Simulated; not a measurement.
# KCeS2: parallel and opposed starts

A self-consistent run ends on one state, which hangs on the start. Several orders of KCeS2 are therefore started and their energies compared.

Program: an electronic-structure code. Level of theory: PBE with U = 6 eV on Ce f; plane-wave spin-polarised DFT, collinear, default PAW files, self-consistent single point. Results are calculated unless marked as measured.

In doubt: a part-filled 4f shell, where there is one, can sit in one of many states, so energies may not be the lowest and differences between runs may mislead.

## 1. Starting point

The structure is trigonal, space group R-3m (No. 166). The conventional cell has a = 4.236 Å, b = 4.236 Å, c = 21.975 Å, α = 90.00°, β = 90.00°, γ = 120.00°. Nearest to K lie 6 S at 3.25 Å. Nearest to Ce lie 6 S at 2.88 Å. Nearest to S lie 3 Ce at 2.88 Å and 3 K at 3.25 Å. Farther neighbours and most contacts between anions are not listed.

## 2. Start 1: ferro +

The first start has every moment pointing the same way.

File input.yaml:

```yaml
crystal:
  lattice:
    - [2.1179186841, 1.2227809224, 7.3250765712]
    - [-2.1179186841, 1.2227809224, 7.3250765712]
    - [0.0, -2.4455618448, 7.3250765712]
  atoms:
    - { symbol: K, position: [0.5, 0.5, 0.5] }
    - { symbol: Ce, position: [0.0, 0.0, 0.0], spin: 1.0 }
    - { symbol: S, position: [0.26388192, 0.26388192, 0.26388192] }
    - { symbol: S, position: [0.73611808, 0.73611808, 0.73611808] }
magnetization:
  spin_polarized: true
kpoints:
  mp_grid: { grid: [6, 6, 6] }
hamiltonian:
  xc: pbe
  hubbard: { sites: [{ species: Ce, l: f, u_eff: 6.0 }] }
scf:
  occupations: { method: fermi_dirac, width: 0.02 }
  lower_state_search: "off"
checkpoint:
  write: ground.run
  compress: false
  write_wavefunctions: false
  write_every: 100000
output:
  write_density: true
  write_potential: true
  elf: true
  volumetric_format: npy
```

The run is started by

```sh
$ dft run input.yaml --threads 2 --pin off --max-ram 5120MiB --backend cpu --events-out ev --progress --plain --runs-dir out
```

Numbers of over 12 decimals in the logs are rounded to 6 here.

The program printed:

```text
basis.fft_grid_basis auto: the FFT boxes are laid along the combinations [[1, -1, 0], [0, 1, 0], [0, -1, 1]] of the cell's own vectors, 4.236, 7.723 and 4.236 Å long. The dense box has 30×54×30 points. Along the cell's own vectors, as sized, it would have 54×54×54, 3.24 times as many. Of the 12 symmetry operations that the crystal satisfies within crystal.symmetry.tolerance (time reversal apart; of a slab, those that [...]
K: projections on atomic orbitals take those of the free atom [Ne] 3s2 3p6 4s1, of charge +0.00 (hamiltonian.pseudopotentials.projection_atoms); the dataset's partial waves leave at most 2.3e-7 of an orbital's norm unspanned inside its sphere
Ce: projections on atomic orbitals take those of the free atom [Kr 4d10] 4f1 5s2 5p6 5d1 6s2, of charge +0.00 (hamiltonian.pseudopotentials.projection_atoms); the dataset's partial waves leave at most 1.4e-5 of an orbital's norm unspanned inside its sphere
S: projections on atomic orbitals take those of the free atom [Ne] 3s2 3p4, of charge +0.00 (hamiltonian.pseudopotentials.projection_atoms); the dataset's partial waves leave at most 1.6e-7 of an orbital's norm unspanned inside its sphere
band count auto-derived: 27, from the close of a first SCF at 21 (N_el = 33.0; filled up to band 17; 21 by the electrons, moments and atoms)
Engine: dft, aarch64-unknown-linux-gnu
Pseudopotentials: kind: paw
Pseudopotential: K, paw, valence charge 9, recommended cutoff 420 eV (normal), K.paw
Pseudopotential: Ce, paw, valence charge 12, recommended cutoff 420 eV (normal), Ce.paw
Pseudopotential: S, paw, valence charge 6, recommended cutoff 420 eV (normal), S.paw
Functional definition: PBE
  parameter kappa = 0.804
  parameter beta = 0.066725
  exchange = pbe_x(kappa = kappa, mu = beta*pi^2/3)
  correlation = pbe_c(beta = beta)
Crystal: 4 atoms, lattice volume = 113.821 Å³
Basis set: ecut = 420 eV, 2209 PW (Γ), FFT grids on a1−a2, a2, −a2+a3
Bands: 21, of which v1, the nominal top of the filled ones, is band 17 counted from 1 (16 counted from 0)
Symmetry: 12 space group operations
Space group: R-3m (ITA 166), of the structure as read, at distance tolerance 4.8e-5 Å
Magnetic group: BNS 166.97 (UNI 1327), of the structure as read, at distance tolerance 4.8e-5 Å
k-points: 32 of 216
Non-local potential: K, projectors of the file, l = 0: 3, l = 1: 2, l = 2: 2
Non-local potential: Ce, projectors of the file, l = 0: 3, l = 1: 2, l = 2: 2, l = 3: 3
Non-local potential: S, projectors of the file, l = 0: 2, l = 1: 2, l = 2: 2
PAW form: soft (Blöchl's): semilocal exchange-correlation on the pseudo side does not see the compensation charge
PAW one-centre angular grid: K, 110 points (default); XC on 64 Gauss nodes
PAW one-centre angular grid: Ce, 590 points (default); XC on 64 Gauss nodes
PAW one-centre angular grid: S, 110 points (default); XC on 64 Gauss nodes
Initial density: superposition of atomic densities (chi_scale 0.1, normalization cell, long waves kept (reshape's long-wave potential 0.06 eV rms))
Starting moments: Σ|m| = 1 μB on 1 of 4 sites
Initial wavefunctions: pseudopotential atomic-orbital guess
Functional: x = pbe(κ = 0.804, μ = 0.219515), c = pbe(β = 0.066725)
SCF iter   1: F=—  HF=-9926.524672 eV  |F-HF|=—  |Δ(HF+E_count)|=         —  Δρ=6.77e-2 (↑6.77e-2 ↓6.26e-2)  dr2=1.40e1  dr2_m=1.79e-1  M=0.244 μB ∫|m|=0.284 μB  β_m=0.30  ethr=3.10e-3  ⟨swp⟩=12.0  Hψ=9460  notcnv=0
preconditioner: auto → Kerker (q_TF=auto, 2.220 Å⁻¹)  [metal: Δε(μ)=0.013 eV  Ē_g=8.052 eV  σ=0.020 eV  W_gap=0.16  n_scr=22 (ndim 8)  ℏωp=14.4 eV  f_vac=0.001  D(μ)=2.76/eV (n_scr^D=22)]
spin=Collinear: Kerker preconditioning applied to the charge; magnetization (m = ρ↑ − ρ↓) channel mixes plain (no charge-response kernel on spin).
SCF iter   2: F=—  HF=-9923.369088 eV  |F-HF|=—  |Δ(HF+E_count)|=    3.16e0  Δρ=4.74e-2 (↑4.74e-2 ↓4.50e-2)  dr2=6.88e0  dr2_m=8.48e-2  M=0.252 μB ∫|m|=0.295 μB  β_m=0.30  ethr=3.10e-3  ⟨swp⟩=10.1  Hψ=6307  notcnv=0  defer=35
SCF iter   3: F=—  HF=-9931.420664 eV  |F-HF|=—  |Δ(HF+E_count)|=    8.05e0  Δρ=4.98e-1 (↑4.98e-1 ↓8.65e-2)  dr2=4.78e2  dr2_m=4.80e1  M=5.930 μB ∫|m|=5.931 μB  β_m=1.00  ethr=3.10e-3  ⟨swp⟩=12.3  Hψ=12494  notcnv=1  defer=23
SCF iter   4: F=—  HF=-9920.090953 eV  |F-HF|=—  |Δ(HF+E_count)|=    1.13e1  Δρ=5.06e-2 (↑5.06e-2 ↓4.44e-2)  dr2=3.54e0  dr2_m=1.66e0  M=1.000 μB ∫|m|=1.781 μB  β_m=0.30  ethr=3.10e-3  ⟨swp⟩=9.1  Hψ=7761  notcnv=0  defer=46
SCF iter   5: F=—  HF=-9921.226040 eV  |F-HF|=—  |Δ(HF+E_count)|=    1.14e0  Δρ=3.06e-2 (↑2.80e-2 ↓3.06e-2)  dr2=5.18e-1  dr2_m=7.63e-1  M=1.000 μB ∫|m|=1.301 μB  β_m=0.30  ethr=3.10e-3  ⟨swp⟩=6.2  Hψ=4035  notcnv=0  defer=50
SCF iter   6: F=—  HF=-9922.889164 eV  |F-HF|=—  |Δ(HF+E_count)|=    1.66e0  Δρ=3.32e-2 (↑3.32e-2 ↓2.05e-2)  dr2=1.46e0  dr2_m=4.80e-1  M=0.949 μB ∫|m|=1.043 μB  β_m=0.30  ethr=1.57e-3  ⟨swp⟩=10.0  Hψ=6144  notcnv=0  defer=45
SCF iter   7: F=—  HF=-9923.312147 eV  |F-HF|=—  |Δ(HF+E_count)|=   4.23e-1  Δρ=1.54e-2 (↑1.54e-2 ↓1.42e-2)  dr2=1.42e-1  dr2_m=2.05e-1  M=1.000 μB ∫|m|=1.143 μB  β_m=0.30  ethr=1.57e-3  ⟨swp⟩=7.1  Hψ=3885  notcnv=0  defer=39
SCF iter   8: F=—  HF=-9923.799007 eV  |F-HF|=—  |Δ(HF+E_count)|=   4.87e-1  Δρ=1.14e-2 (↑1.05e-2 ↓1.14e-2)  dr2=1.21e-1  dr2_m=1.05e-1  M=1.000 μB ∫|m|=1.127 μB  β_m=0.30  ethr=4.32e-4  ⟨swp⟩=7.0  Hψ=3386  notcnv=0  defer=35
SCF iter   9: F=—  HF=-9924.039584 eV  |F-HF|=—  |Δ(HF+E_count)|=   2.41e-1  Δρ=8.96e-3 (↑8.02e-3 ↓8.96e-3)  dr2=1.24e-1  dr2_m=5.41e-2  M=1.000 μB ∫|m|=1.117 μB  β_m=0.30  ethr=3.68e-4  ⟨swp⟩=5.0  Hψ=2058  notcnv=0  defer=38
Mixer restart at iter 9: flushing history
spin-set hold released at iteration 9 (site moments contracting): the magnetisation degrees of freedom join the quasi-Newton model from the next iteration; the mixer history was flushed
[...]
SCF iter  11: F=—  HF=-9924.228379 eV  |F-HF|=—  |Δ(HF+E_count)|=   9.80e-2  Δρ=7.26e-4 (↑7.26e-4 ↓6.50e-4)  dr2=1.41e-3  dr2_m=2.91e-4  M=1.000 μB ∫|m|=1.097 μB  β_m=0.71  ethr=1.59e-4  ⟨swp⟩=8.2  Hψ=3925  notcnv=0  defer=50
SCF iter  12: F=—  HF=-9924.228640 eV  |F-HF|=—  |Δ(HF+E_count)|=   2.61e-4  Δρ=2.32e-4 (↑2.32e-4 ↓1.99e-4)  dr2=3.70e-4  dr2_m=8.43e-6  M=1.000 μB ∫|m|=1.092 μB  β_m=0.85  ethr=4.26e-6  ⟨swp⟩=4.6  Hψ=3451  notcnv=0  defer=41
SCF iter  13: F=—  HF=-9924.228593 eV  |F-HF|=—  |Δ(HF+E_count)|=   4.72e-5  Δρ=5.90e-5 (↑5.90e-5 ↓5.25e-5)  dr2=6.79e-5  dr2_m=3.79e-7  M=1.000 μB ∫|m|=1.090 μB  β_m=0.93  ethr=1.12e-6  ⟨swp⟩=3.1  Hψ=2154  notcnv=0  defer=35
SCF iter  14: F=—  HF=-9924.228581 eV  |F-HF|=—  |Δ(HF+E_count)|=   1.23e-5  Δρ=3.01e-5 (↑3.01e-5 ↓2.40e-5)  dr2=1.68e-5  dr2_m=7.64e-8  M=1.000 μB ∫|m|=1.090 μB  β_m=0.96  ethr=2.06e-7  ⟨swp⟩=2.5  Hψ=1949  notcnv=0  defer=33
SCF iter  15: F=—  HF=-9924.228579 eV  |F-HF|=—  |Δ(HF+E_count)|=   2.36e-6  Δρ=1.22e-5 (↑1.22e-5 ↓9.60e-6)  dr2=7.05e-7  dr2_m=1.73e-8  M=1.000 μB ∫|m|=1.090 μB  β_m=0.98  ethr=5.10e-8  ⟨swp⟩=3.3  Hψ=2570  notcnv=0  defer=33
SCF iter  16: F=—  HF=-9924.228579 eV  |F-HF|=—  |Δ(HF+E_count)|=   4.79e-7  Δρ=4.43e-6 (↑4.43e-6 ↓3.45e-6)  dr2=1.17e-7  dr2_m=3.20e-9  M=1.000 μB ∫|m|=1.090 μB  β_m=0.99  ethr=2.14e-9  ⟨swp⟩=2.5  Hψ=2264  notcnv=0  defer=33
SCF iter  17: F=-9924.228579 eV  HF=-9924.228579 eV  |F-HF|=2.21e-8  |Δ(HF+E_count)|=   2.02e-7  Δρ=2.47e-6 (↑2.47e-6 ↓1.40e-6)  dr2=1.00e-8  dr2_m=1.69e-9  M=1.000 μB ∫|m|=1.090 μB  ethr=3.03e-10  ⟨swp⟩=12.9  Hψ=9611  notcnv=0
SCF 1, on 21 bands, converged in 17 iterations: F = -9924.228579 eV; the run's SCF on all bands comes behind
  greatest PAW one-centre occupation: 0.987 electrons in one spin orbital (limit 2), on the K atom at site 0 (counted from 0), in its partial waves of l = 0
The result of the SCF on 21 bands, without forces or a stress, told ahead of the SCF on all bands, whose result is the run's:
SCF converged after 17 iterations
Magnetization: 1.0000 μB (17.0000 up, 16.0000 down)
Absolute magnetization: 1.0706 μB (∫|ρ↑−ρ↓|, with the PAW one-centre terms)
Spin contamination: 0.0012 ħ² per cell (⟨S²⟩ above its minimum at these occupations)
Per-site moments (μB) at R_I (Å): [(-0.000567443, 1.339493), (0.976712, 1.189123), (-0.011266, 1.189123), (-0.011266, 1.189123)]
Free energy (F): -9924.228579 eV
Harris-Foulkes:  -9924.228579 eV  (|F-HF|=2.21e-8)
Internal energy: -9924.228579 eV  (E = F + TS)
E sigma→0 (E₀):  -9924.228579 eV
Fermi energy:    6.721613 eV
--- Per-component energies (eV) ---
  E_band       = -166.447564
  E_kinetic    = 836.967031
  E_local      = -1370.152004  (includes V_loc(G=0)·N_el)
  E_nonlocal   = 31.156853
  E_hartree    = 465.165742
  E_xc         = -553.249657
  E_vxc        = -588.168559  (∫ρ·V_xc dr)
  E_hubbard    = 0.320540  (on-site DFT+U / exact-exchange correction)
  E_vhub       = -2.673749  (the Hubbard potential's part of the band-sum identity)
  E_paw        = -7462.336677  (= ΣΔE_a)
  E_vpaw       = -3.909702  (= ΣTr[D̂ρ^β])
  E_aug_tail   = 0.000000  (compensation charges beyond the density's cutoff)
  E_ewald      = -1872.100407
  E_smearing   = -0.000000  (= −TS)
  E_closure    = 0.000000  (closes the sum)
  Σ components = -9924.228579   (vs F -9924.228579, Δ=0.00e0)
--- Band table (eV; the first three rows and the last of 64) ---
  k-point 0 ↑: bands = [... 13 lower, 3.9705, 5.3340, 5.5206, 5.5206, 8.9809, 8.9809, 9.4873, 9.5174]
  k-point 1 ↑: bands = [... 13 lower, 4.0864, 4.7887, 5.3225, 5.3896, 8.8212, 9.3878, 9.6450, 10.0696]
  k-point 2 ↑: bands = [... 13 lower, 4.2274, 4.3955, 5.1210, 5.1543, 8.4994, 9.8899, 10.0461, 10.0878]
  k-point 31 ↓: bands = [... 13 lower, 4.5751, 5.4230, 5.4230, 9.2558, 9.2558, 9.6047, 10.4744, 10.9247]
Bands: 27, of which v1, the nominal top of the filled ones, is band 17 counted from 1 (16 counted from 0)
Initial density: handed on by an earlier stage of this run
Starting moments: Σ|m| = 1 μB on 1 of 4 sites; this step starts from the density that it was given
iter 1 solved again at ethr=1.90e-8 eV; its pass at ethr=3.10e-3 eV (dr2=6.27e-6 eV) is discarded
SCF iter   1: F=—  HF=-9924.228579 eV  |F-HF|=—  |Δ(HF+E_count)|=         —  Δρ=2.48e-6 (↑2.48e-6 ↓1.39e-6)  dr2=9.96e-9  dr2_m=1.71e-9  M=1.000 μB ∫|m|=1.090 μB  β_m=0.30  ethr=1.90e-8  ⟨swp⟩=4.1  Hψ=14098  notcnv=0
preconditioner: auto → Resta (q_TF=auto, 2.220 Å⁻¹)  ε∞=3.2  [insulator: Δε(μ)=2.364 eV  Ē_g=12.732 eV  σ=0.020 eV  W_gap=1.00  n_scr=22 (ndim 8)  ℏωp=18.7 eV  f_vac=0.033  D(μ)=0.00/eV (n_scr^D=0)  ε∞_Penn≈3.2]
spin=Collinear: Resta preconditioning applied to the charge; magnetization (m = ρ↑ − ρ↓) channel mixes plain (no charge-response kernel on spin).
SCF iter   2: F=-9924.228579 eV  HF=-9924.228579 eV  |F-HF|=1.93e-8  |Δ(HF+E_count)|=   4.95e-8  Δρ=2.22e-6 (↑2.22e-6 ↓1.10e-6)  dr2=6.59e-9  dr2_m=1.48e-9  M=1.000 μB ∫|m|=1.090 μB  ethr=3.02e-11  ⟨swp⟩=5.8  Hψ=6067  notcnv=0
SCF 2 converged in 2 iterations: F = -9924.228579 eV  dr2 = 6.59e-9
SCF converged after 19 iterations (17 of them on 21 bands)
Magnetization: 1.0000 μB (17.0000 up, 16.0000 down)
Absolute magnetization: 1.0706 μB (∫|ρ↑−ρ↓|, with the PAW one-centre terms)
Spin contamination: 0.0012 ħ² per cell (⟨S²⟩ above its minimum at these occupations)
Per-site moments (μB) at R_I (Å): [(-0.000567464, 1.339493), (0.976712, 1.189123), (-0.011266, 1.189123), (-0.011266, 1.189123)]
Free energy (F): -9924.228579 eV
Harris-Foulkes:  -9924.228579 eV  (|F-HF|=1.93e-8)
Internal energy: -9924.228579 eV  (E = F + TS)
E sigma→0 (E₀):  -9924.228579 eV
Fermi energy:    6.721614 eV
--- Per-component energies (eV) ---
  E_band       = -166.447773
  E_kinetic    = 836.967146
  E_local      = -1370.152173  (includes V_loc(G=0)·N_el)
  E_nonlocal   = 31.156869
  E_hartree    = 465.165827
  E_xc         = -553.249686
  E_vxc        = -588.168594  (∫ρ·V_xc dr)
  E_hubbard    = 0.320540  (on-site DFT+U / exact-exchange correction)
  E_vhub       = -2.673749  (the Hubbard potential's part of the band-sum identity)
  E_paw        = -7462.336695  (= ΣΔE_a)
  E_vpaw       = -3.909717  (= ΣTr[D̂ρ^β])
  E_aug_tail   = 0.000000  (compensation charges beyond the density's cutoff)
  E_ewald      = -1872.100407
  E_smearing   = -0.000000  (= −TS)
  E_closure    = 0.000000  (closes the sum)
  Σ components = -9924.228579   (vs F -9924.228579, Δ=0.00e0)
--- Band table (eV; the first three rows and the last of 64) ---
  k-point 0 ↑: bands = [... 13 lower, 3.9705, 5.3340, 5.5206, 5.5206, 8.9809, 8.9809, 9.4873, 9.5174, ... 6 higher]
  k-point 1 ↑: bands = [... 13 lower, 4.0864, 4.7887, 5.3225, 5.3896, 8.8212, 9.3878, 9.6450, 10.0696, ... 6 higher]
  k-point 2 ↑: bands = [... 13 lower, 4.2274, 4.3955, 5.1210, 5.1543, 8.4994, 9.8899, 10.0461, 10.0878, ... 6 higher]
  k-point 31 ↓: bands = [... 13 lower, 4.5751, 5.4230, 5.4230, 9.2558, 9.2558, 9.6047, 10.4744, 10.9247, ... 6 higher]
Occupation matrices written to <dir>
```

Run time: 21 s. Hardware: 2 threads of Arm Neoverse V1, shared host; peak memory 0.52 GiB; 40 s of CPU time.

Reading the cycles: dr2 is the Hartree energy of the density residual (eV), the measure of convergence; HF is the Harris–Foulkes estimate of the energy, which meets the free energy F at convergence.

Site moment by atom:

```tsv
atom	site moment (μB)
K1	-0.001
Ce2	0.977
S3	-0.011
S4	-0.011
```

The run ends ferromagnetic, with moments up to 0.977 μB.

Spin density in the ac plane of the conventional cell at fractional y = 0.000, with atoms of K and Ce and S within 0.2 Å of it.

Values in units of 1e-1 e/Å³, 24 rows by 14 columns, each cell a mean:
```
6.8 3.0 0.6 0.1 0.0 0.0 0.0 0.0 0.0 0.0 0.0 0.2 1.3 5.0
0.3 0.1 0.0 0.0 0.0 0.0 0.0 0.0 0.0 0.0 0.0 0.0 0.0 0.2
0.0 0.0 0.0 0.0 0.0 0.0 0.0 0.0 0.0 0.0 0.0 0.0 0.0 0.0
0.0 0.0 0.0 0.0 0.0 0.0 0.0 0.0 0.0 0.0 0.0 0.0 0.0 0.0
0.0 0.0 0.0 0.0 0.0 0.0 0.0 0.0 0.0 0.0 0.0 0.0 0.0 0.0
0.0 0.0 0.0 0.0 0.0 0.0 0.0 0.0 0.0 0.0 0.0 0.0 0.0 0.0
0.0 0.0 0.0 0.0 0.0 0.0 0.0 0.0 0.0 0.0 0.0 0.0 0.0 0.0
0.0 0.0 0.0 0.0 0.0 0.0 0.1 0.2 0.1 0.0 0.0 0.0 0.0 0.0
0.0 0.0 0.0 0.0 0.0 0.0 0.0 0.0 0.0 0.0 0.0 0.0 0.0 0.0
0.0 0.0 0.0 0.0 0.0 0.0 0.0 0.0 0.0 0.0 0.0 0.0 0.0 0.0
0.0 0.0 0.0 0.0 0.0 0.0 0.0 0.0 0.0 0.0 0.0 0.0 0.0 0.0
0.0 0.0 0.0 0.0 0.0 0.0 0.0 0.0 0.0 0.0 0.0 0.0 0.0 0.0
0.0 0.0 0.0 0.0 0.0 0.0 0.0 0.0 0.0 0.0 0.0 0.0 0.0 0.0
0.0 0.0 0.0 0.0 0.0 0.0 0.0 0.0 0.0 0.0 0.0 0.0 0.0 0.0
0.0 0.0 0.0 0.0 0.0 0.0 0.0 0.0 0.0 0.0 0.0 0.0 0.0 0.0
0.0 0.0 0.0 0.0 0.0 0.0 0.0 0.0 0.0 0.0 0.0 0.0 0.0 0.0
0.0 0.0 0.0 0.0 0.0 0.0 0.1 0.2 0.1 0.0 0.0 0.0 0.0 0.0
0.0 0.0 0.0 0.0 0.0 0.0 0.0 0.0 0.0 0.0 0.0 0.0 0.0 0.0
0.0 0.0 0.0 0.0 0.0 0.0 0.0 0.0 0.0 0.0 0.0 0.0 0.0 0.0
0.0 0.0 0.0 0.0 0.0 0.0 0.0 0.0 0.0 0.0 0.0 0.0 0.0 0.0
0.0 0.0 0.0 0.0 0.0 0.0 0.0 0.0 0.0 0.0 0.0 0.0 0.0 0.0
0.0 0.0 0.0 0.0 0.0 0.0 0.0 0.0 0.0 0.0 0.0 0.0 0.0 0.0
0.6 0.2 0.0 0.0 0.0 0.0 0.0 0.0 0.0 0.0 0.0 0.0 0.1 0.4
9.7 4.6 1.0 0.1 0.0 0.0 0.0 0.0 0.0 0.0 0.0 0.3 2.1 7.3
```
Columns run along a (4.2 Å), rows up along c (22.0 Å), edges of the conventional cell, whose origin can differ from the input's. Atoms in or near the plane, at fractional coordinates: K at (0.00, 0.50), Ce at (0.00, 0.00), S at (0.00, 0.26), S at (0.00, 0.74).

Valence density in the ac plane of the conventional cell at fractional y = 0.000, with atoms of K and Ce and S within 0.2 Å of it. It is the smooth field of the valence electrons, not physical close to the nuclei.

Ten steps, logarithmic in the rise over the least value, from '0' (0.0 e/Å³) to '9' (3.3 e/Å³), each cell a mean:
```
78864333335788
43333344433334
00012233321100
00001222210000
32211122211122
76653211124567
67764321235677
55433344333455
11123444432211
00123444432110
43222233222234
99752100013689
98742111113689
22112333322122
00123444432110
22223444432222
66543333333456
67764211235676
66543111123566
21111222211112
00001222210000
00112333322100
55433344433345
28864322235787
```
Columns run along a (4.2 Å), rows up along c (22.0 Å), edges of the conventional cell, whose origin can differ from the input's. Atoms in or near the plane, at fractional coordinates: K at (0.00, 0.50), Ce at (0.00, 0.00), S at (0.00, 0.26), S at (0.00, 0.74).

ELF in the ac plane of the conventional cell at fractional y = 0.000, with atoms of K and Ce and S within 0.2 Å of it. It is the smooth field of the valence electrons, not physical close to the nuclei.

Ten even steps from '0' (0.02) to '9' (0.84), each cell a mean:
```
78852234313798
32124788863112
00023444432100
00000011100000
65310011101246
89986200147998
36997300158985
87631123112578
11001223211001
00135777764200
32112567631123
89961000003799
99841011002699
11113678752111
00124666653100
21100123210012
88752122113688
26997300258984
99975200036899
44200122100134
00000011100000
00024555543100
43224688753234
58962123214896
```
Columns run along a (4.2 Å), rows up along c (22.0 Å), edges of the conventional cell, whose origin can differ from the input's. Atoms in or near the plane, at fractional coordinates: K at (0.00, 0.50), Ce at (0.00, 0.00), S at (0.00, 0.26), S at (0.00, 0.74).

[end of part 1 of 2]

[Logs and program files are shortened in this print: banners, set-up blocks, solver, clock and traceback lines can be left out without a mark of their own.]

[Logs are printed without paths, hosts, clocks, repeated set-up lines and the standing remarks that a program may print on its own settings, such as how far it seeks lower states.]

[Hosts, paths, dates, database ids (printed as entryN), source tags and the programs' standing remarks are cut or masked in the printed files.]

[Where a cell is said to come from a database of computed structures, the database is the Materials Project.]
